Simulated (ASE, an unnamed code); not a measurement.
# NbH2(331) slab (72 atoms): cheaper and dearer calculations compared, part 3 of 3

Aim: see how far forces and energy of NbH2(331) slab (72 atoms) move when the settings change, and what each change costs. A setting counts as converged where the r.m.s. difference of forces stays under 1 % of the r.m.s. force.

unnamed code; Kohn-Sham DFT, PBE, PAW (set soft_2), plane waves.

So far. Step 7 (Cutoff 350 eV): Forces differ from the reference by 1.6 meV/Å r.m.s., 0.33 % of their size, within a tolerance of 1 %; the energy by +5.7 meV/atom. Step 8 (Γ point alone): Forces differ from the reference by 158 meV/Å r.m.s., 32 % of their size, far over a tolerance of 1 %; the energy by +0.40 meV/atom. The setting is coarser than the default on purpose.

## (10) What the reference run shows

With the settings judged, the reference run is read for its physics.

Neighbours are counted within 2.43 Å (H-Nb), cutoffs set anew for this text.

Length of the force by element and coordination:

```
element  coordination  atoms  mean length of the force (eV/Å)  spread  least   most
      H           all     48                            0.364   0.162  0.114  0.698
      H             3     18                            0.488   0.129  0.214  0.698
      H             4     30                            0.289   0.132  0.114  0.643
     Nb           all     24                             1.14   0.780  0.186   2.31
     Nb             6      6                             2.22  0.0515   2.15   2.31
     Nb             7      6                             1.50   0.199   1.28   1.88
     Nb             8     12                            0.418   0.167  0.186  0.754
```

Intrinsic-atomic-orbital charges by element and coordination:

```
element  coordination  atoms  mean charge (e)  spread   least     most
      H           all     48           -0.118  0.0343  -0.178  -0.0824
      H             3     18           -0.161  0.0126  -0.178   -0.141
      H             4     30          -0.0926   0.007  -0.106  -0.0824
     Nb           all     24            0.236  0.0677   0.157    0.321
     Nb             6      6            0.312  0.0054   0.305    0.321
     Nb             7      6            0.295   0.005   0.285    0.299
     Nb             8     12            0.169  0.0071   0.157    0.182
```

States in the cell by windows of 1 eV, zero at the Fermi level; the larger projections on atomic orbitals stand beside the total:

```
from (eV)  to (eV)  total  Nb d   H s  Nb s
      -14      -11    0.0   0.0   0.0   0.0
      -11      -10    0.2   0.0   0.1   0.1
      -10       -9    2.5   0.1   1.1   1.3
       -9       -8    6.3   0.7   2.9   2.4
       -8       -7   15.4   5.4   7.0   2.6
       -7       -6   26.3  11.7  12.1   1.7
       -6       -5   27.3  10.8  14.9   0.7
       -5       -4   15.1   5.2   9.0   0.4
       -4       -3    5.5   3.8   1.5   0.1
       -3       -2   15.2  14.2   0.6   0.2
       -2       -1   16.8  15.9   0.4   0.2
       -1        0   37.2  35.5   0.4   0.8
        0        1   33.8  30.8   0.8   1.5
        1        2   39.2  35.7   1.1   1.4
        2        3   33.0  28.7   1.4   1.6
```

The stored curve holds about 168 of the 360 electrons; the rest, give or take the few that broadening carries across the Fermi level, lie in deeper levels below its range.

The levels nearest the highest filled one (over half full), pooled over k-points and spins:

```
level less the highest filled one (eV)  occupation
                               -0.0689        1.98
                               -0.0274        1.77
                               -0.0229        1.72
                               -0.0207        1.69
                               -0.0083        1.49
                                     0        1.33
                                0.0288       0.695
                                0.0333       0.604
                                0.0384       0.506
                                0.0618       0.185
                                0.0858       0.045
                                0.0994       0.017
```

Planar average of the electrostatic potential energy along the normal, with the Fermi level as zero, after a running mean with a triangular window 4 Å wide at its base:

```
height (Å)  potential energy (eV)
       0.0                   3.72
       0.6                   3.71
       1.3                   3.71
       1.9                   3.71
       2.5                   3.71
       3.1                   3.70
       3.8                   3.67
       4.4                   3.56
       5.0                   3.16
       5.5                   2.00
       6.3                  -0.80
       6.8                  -3.80
       7.4                  -6.58
       8.0                  -8.48
       8.7                  -9.54
       9.3                  -9.72
       9.9                  -9.73
      10.5                  -9.72
      11.2                  -9.75
      11.8                  -9.81
      12.4                  -9.83
      13.0                  -9.69
      13.7                  -8.79
      14.3                  -7.09
      14.9                  -4.51
      15.4                  -1.48
      16.2                   1.56
      16.8                   2.96
      17.3                   3.51
      17.9                   3.66
      18.6                   3.71
      19.2                   3.71
      19.8                   3.72
      20.4                   3.72
      21.1                   3.72
      21.7                   3.72
```

ELF in the ca plane at fractional y = 0.194, with atoms of H and Nb within 0.2 Å of it. It is the smooth field of the valence electrons, not physical close to the nuclei.

Ten even steps from '0' (0.00) to '9' (0.97), each cell a mean:
```
00000011233334564223322331477751111100000000
00000113578632122343222222123222222100000000
00000125899941112588642222222233332110000000
00000124799841112588632222222233332110000000
00000013567632222333222222123222222110000000
00000001233334664223322331477751111100000000
00000001122337996246632331564672001000000000
00000001122347996236632332574672001000000000
00000011233334664223322331367641111100000000
00000113577632222333222222122222221100000000
00000125899831112578632222222233332100000000
00000125899831112577532222222233332100000000
00000113577632122333222222122222221100000000
00000011233334664223322331367641111100000000
00000001123347996246632331574672001000000000
00000001122347996246632331564672001000000000
00000011234334664223322331477751111100000000
00000113577632222333222222223222222100000000
00000125899841112578642222222233332110000000
00000125799841112478632222222233332110000000
00000013567632222333222222122222221100000000
00000001233334674223322331367641111100000000
00000000122347996236632332674672011100000000
00000000122347996236632332663672011100000000
```
Columns run along c (16.0 Å, from fractional 0.15 to 0.89 of the cell), rows up along a (9.7 Å). Atoms in or near the plane, at fractional coordinates: H at (0.39, 0.70), Nb at (0.62, 0.70), H at (0.39, 0.36), Nb at (0.62, 0.36), H at (0.39, 0.04), Nb at (0.62, 0.03).

Valence density in the ca plane at fractional y = 0.194, with atoms of H and Nb within 0.2 Å of it. It is the smooth field of the valence electrons, not physical close to the nuclei.

Ten steps, logarithmic in the rise over the least value, from '0' (0.0 e/Å³) to '9' (5.0 e/Å³), each cell a mean:
```
00123334444345654333579874210000000000000000
01134443333344433223345543210000000000000000
01245544433455533222333332210000000000000000
01235544433345433222333332210000000000000000
01133433333344443323345543210000000000000000
00123334444446654333579874210000000000000000
00122334665467765444699996210000000000000000
00122334665467765444699986210000000000000000
00123334444445654333578874210000000000000000
01234444433344433222345543210000000000000000
01245544443345433222233332110000000000000000
01245544443345433222233332110000000000000000
01134444433344443222345543210000000000000000
00123334444456654333578874210000000000000000
00122334665467865444699985210000000000000000
00122334665467864444699986210000000000000000
00123334444456654333579874210000000000000000
01234444433344443223355543210000000000000000
01245544443345433222333332210000000000000000
01245544433345433222233332110000000000000000
01134444433344433222345543210000000000000000
00123334444345654333578874210000000000000000
00122335665457765444699985210000000000000000
00122334665457765444799986210000000000000000
```
Columns run along c (16.0 Å, from fractional 0.25 to 0.98 of the cell), rows up along a (9.7 Å). Atoms in or near the plane, at fractional coordinates: H at (0.39, 0.70), Nb at (0.62, 0.70), H at (0.39, 0.36), Nb at (0.62, 0.36), H at (0.39, 0.04), Nb at (0.62, 0.03).

Mean intrinsic-atomic-orbital charges: H -0.12, Nb +0.24 e. Charges this small depend on the projection, at times even in sign. Within 0.4 eV of the Fermi level the largest share is Nb d (94 % of the projected weight). The potential stands 3.72 eV above the Fermi level over the upper face and 3.71 eV under the lower one, a reading of the work function, with no dipole correction.

## (11) Distances and neighbours

Bonds and neighbours are counted at the geometry of the runs.

Normalised to the volume that the atoms fill. Pair distribution functions g(r), in bins of 0.2 Å:

```
r (Å)  total   H-H  H-Nb  Nb-Nb
 1.90   3.83  0.00  8.65   0.00
 2.10   0.78  0.05  1.70   0.00
 2.30   2.42  5.45  0.00   0.00
 2.50   0.00  0.00  0.00   0.00
 2.70   0.00  0.00  0.00   0.00
 2.90   0.00  0.00  0.00   0.00
 3.10   0.52  0.81  0.00   1.48
 3.30   2.96  4.41  0.00   8.95
 3.50   0.00  0.00  0.00   0.00
 3.70   2.39  0.00  5.35   0.00
 3.90   1.72  2.13  1.73   0.00
 4.10   0.04  0.10  0.00   0.00
 4.30   0.00  0.00  0.00   0.00
 4.50   0.72  1.06  0.00   2.19
 4.70   0.04  0.08  0.00   0.09
 4.90   1.51  0.00  3.39   0.00
 5.10   1.79  3.54  0.50   0.00
 5.30   0.00  0.00  0.00   0.00
 5.50   1.29  1.99  0.00   3.71
 5.70   0.60  0.86  0.00   2.00
 5.90   1.45  0.00  3.25   0.00
 6.10   0.00  0.00  0.00   0.00
 6.30   0.01  0.02  0.00   0.02
 6.50   0.66  0.98  0.00   1.98
 6.70   1.57  0.12  3.42   0.00
 6.90   0.93  2.03  0.06   0.00
 7.10   0.25  0.41  0.00   0.59
 7.30   0.71  1.03  0.00   2.29
```

Bonds by pair of elements; cutoffs follow the first minimum of g(r), held within bounds set by covalent radii, and pairs that aren't listed don't count as bonded (cutoffs were set anew for this text, so counts can differ from the run's own analysis):

```
pair A-B  cutoff (Å)  bonds  mean length (Å)  spread (Å)  shortest (Å)  B about A  A about B
    H-Nb        2.43    174             1.98       0.025          1.92       3.62       7.25
```

How many atoms have how many bonded neighbours:

```
element  mean   3   4  6  7   8
      H  3.62  18  30  0  0   0
     Nb  7.25   0   0  6  6  12
```

By these cutoffs 62 % of H atoms have 4 and 50 % of Nb atoms have 8 bonded neighbours.

A closer look about H62, picked at random: 11 atoms, nearest first, numbered in the order of the input, with positions taken from that point.

```
atom      x      y      z  distance (Å)  bonds  intrinsic-atomic-orbital charge (e)     Fx     Fy  Fz (eV/Å)
 H62   0.00   0.00   0.00          0.00      4                                -0.11   0.12   0.03      -0.09
Nb13  -1.61  -1.10   0.25          1.97      8                                 0.16   0.15  -0.32       0.09
Nb64   0.05   1.51   1.28          1.97      8                                 0.17  -0.42  -0.42       0.27
Nb61   1.63  -1.13   0.26          2.00      8                                 0.16  -0.01   0.16      -0.10
Nb55  -0.02   0.75  -1.87          2.01      8                                 0.18   0.45  -0.13       0.24
 H66   1.62   0.35   1.52          2.25      4                                -0.09   0.10   0.05       0.45
 H63   0.01  -2.20   0.48          2.25      4                                -0.09  -0.05  -0.25       0.25
 H18  -1.61   0.38   1.54          2.26      4                                -0.09   0.04  -0.03       0.37
 H60   0.03   2.22  -0.54          2.28      4                                -0.10  -0.02  -0.01      -0.15
  H9  -1.63  -0.35  -1.59          2.31      4                                -0.09   0.16  -0.04       0.03
 H57   1.63  -0.36  -1.62          2.32      4                                -0.11  -0.07  -0.04       0.12
```

The column of bonds counts only the pairs H-Nb within 2.43 Å; other neighbours, such as metal atoms beside each other in a compound, aren't counted, and periodic images can show an atom twice.

## (12) What came out

```json
{
 "free energy per atom": "-1528.0301 eV/atom",
 "r.m.s. force component": "0.4966 eV/Å",
 "potential in mid-vacuum, over the Fermi level": "3.715 eV",
 "wall time of the 7 DFT runs": "12 min"
}
```

No finished run tests a higher cutoff or a denser k-mesh on its own, so convergence there is open, and in a cell without a clear gap sampling can be the largest error. Of the numerical variants, cutoff 350 eV (0.33 %) stays within 1 % of the reference; cutoff 200 eV (22 %) and Γ point alone (32 %) lie over 1 %. Among the changes of functional, dispersion, potentials or spin set against this reference that can be judged, r2SCAN+rVV10 (500 eV) moves the forces most, by 35 meV/Å r.m.s. (7.1 %). Left aside here: spin polarised (0.012 meV/Å).

10 levels are partly filled, by over 2 % (on the run's k-points): at this level the cell shows no clear gap. The potential stands 3.72 eV above the Fermi level over the upper face and 3.71 eV under the lower one, a reading of the work function, with no dipole correction. By these cutoffs 62 % of H atoms have 4 and 50 % of Nb atoms have 8 bonded neighbours.

**Limits.** The geometry was built by rule, was displaced at random and isn't relaxed at this level: its force components are 0.50 eV/Å r.m.s.

Wall times in the study that this comes from, which may hold more runs than are used here (NbH2, 72 atoms), on shared hosts:

| program | run | level | k-mesh | cutoff | hardware | wall time |
| --- | --- | --- | --- | --- | --- | --- |
| ASE | building the cell | – | – | – | 1 thread of Intel Xeon at 2.80GHz (Skylake/Cascade Lake) | 0.64 s |
| unnamed code | SCF and DOS | PBE | 2×2×1 | 420 eV | 4 threads of Arm Neoverse V2 | 52 s |
| unnamed code | SCF and DOS | PBE | 2×2×1 | 800 eV | 4 threads of Arm Neoverse V2 | 3.4 min |
| unnamed code | SCF and DOS (altered settings) | PBE | 2×2×1 | 200 eV | 4 threads of Arm Neoverse V2 | 20 s |
| unnamed code | SCF and DOS | PBE, spin-polarised | 2×2×1 | 420 eV | 4 threads of Arm Neoverse V2 | 3 min |
| unnamed code | SCF and DOS | r2SCAN+rVV10 | 2×2×1 | 500 eV | 4 threads of Arm Neoverse V2 | 3 min |
| unnamed code | SCF and DOS | PBE | 2×2×1 | 350 eV | 4 threads of Arm Neoverse V2 | 44 s |
| unnamed code | SCF and DOS (altered settings) | PBE | 1×1×1 | 420 eV | 4 threads of Arm Neoverse V2 | 14 s |

[Logs are printed without paths, hosts, clocks, repeated set-up lines and the standing remarks that a program may print on its own settings, such as how far it seeks lower states.]

[Hosts, paths, dates, database ids (printed as entryN), source tags and the programs' standing remarks are cut or masked in the printed files.]
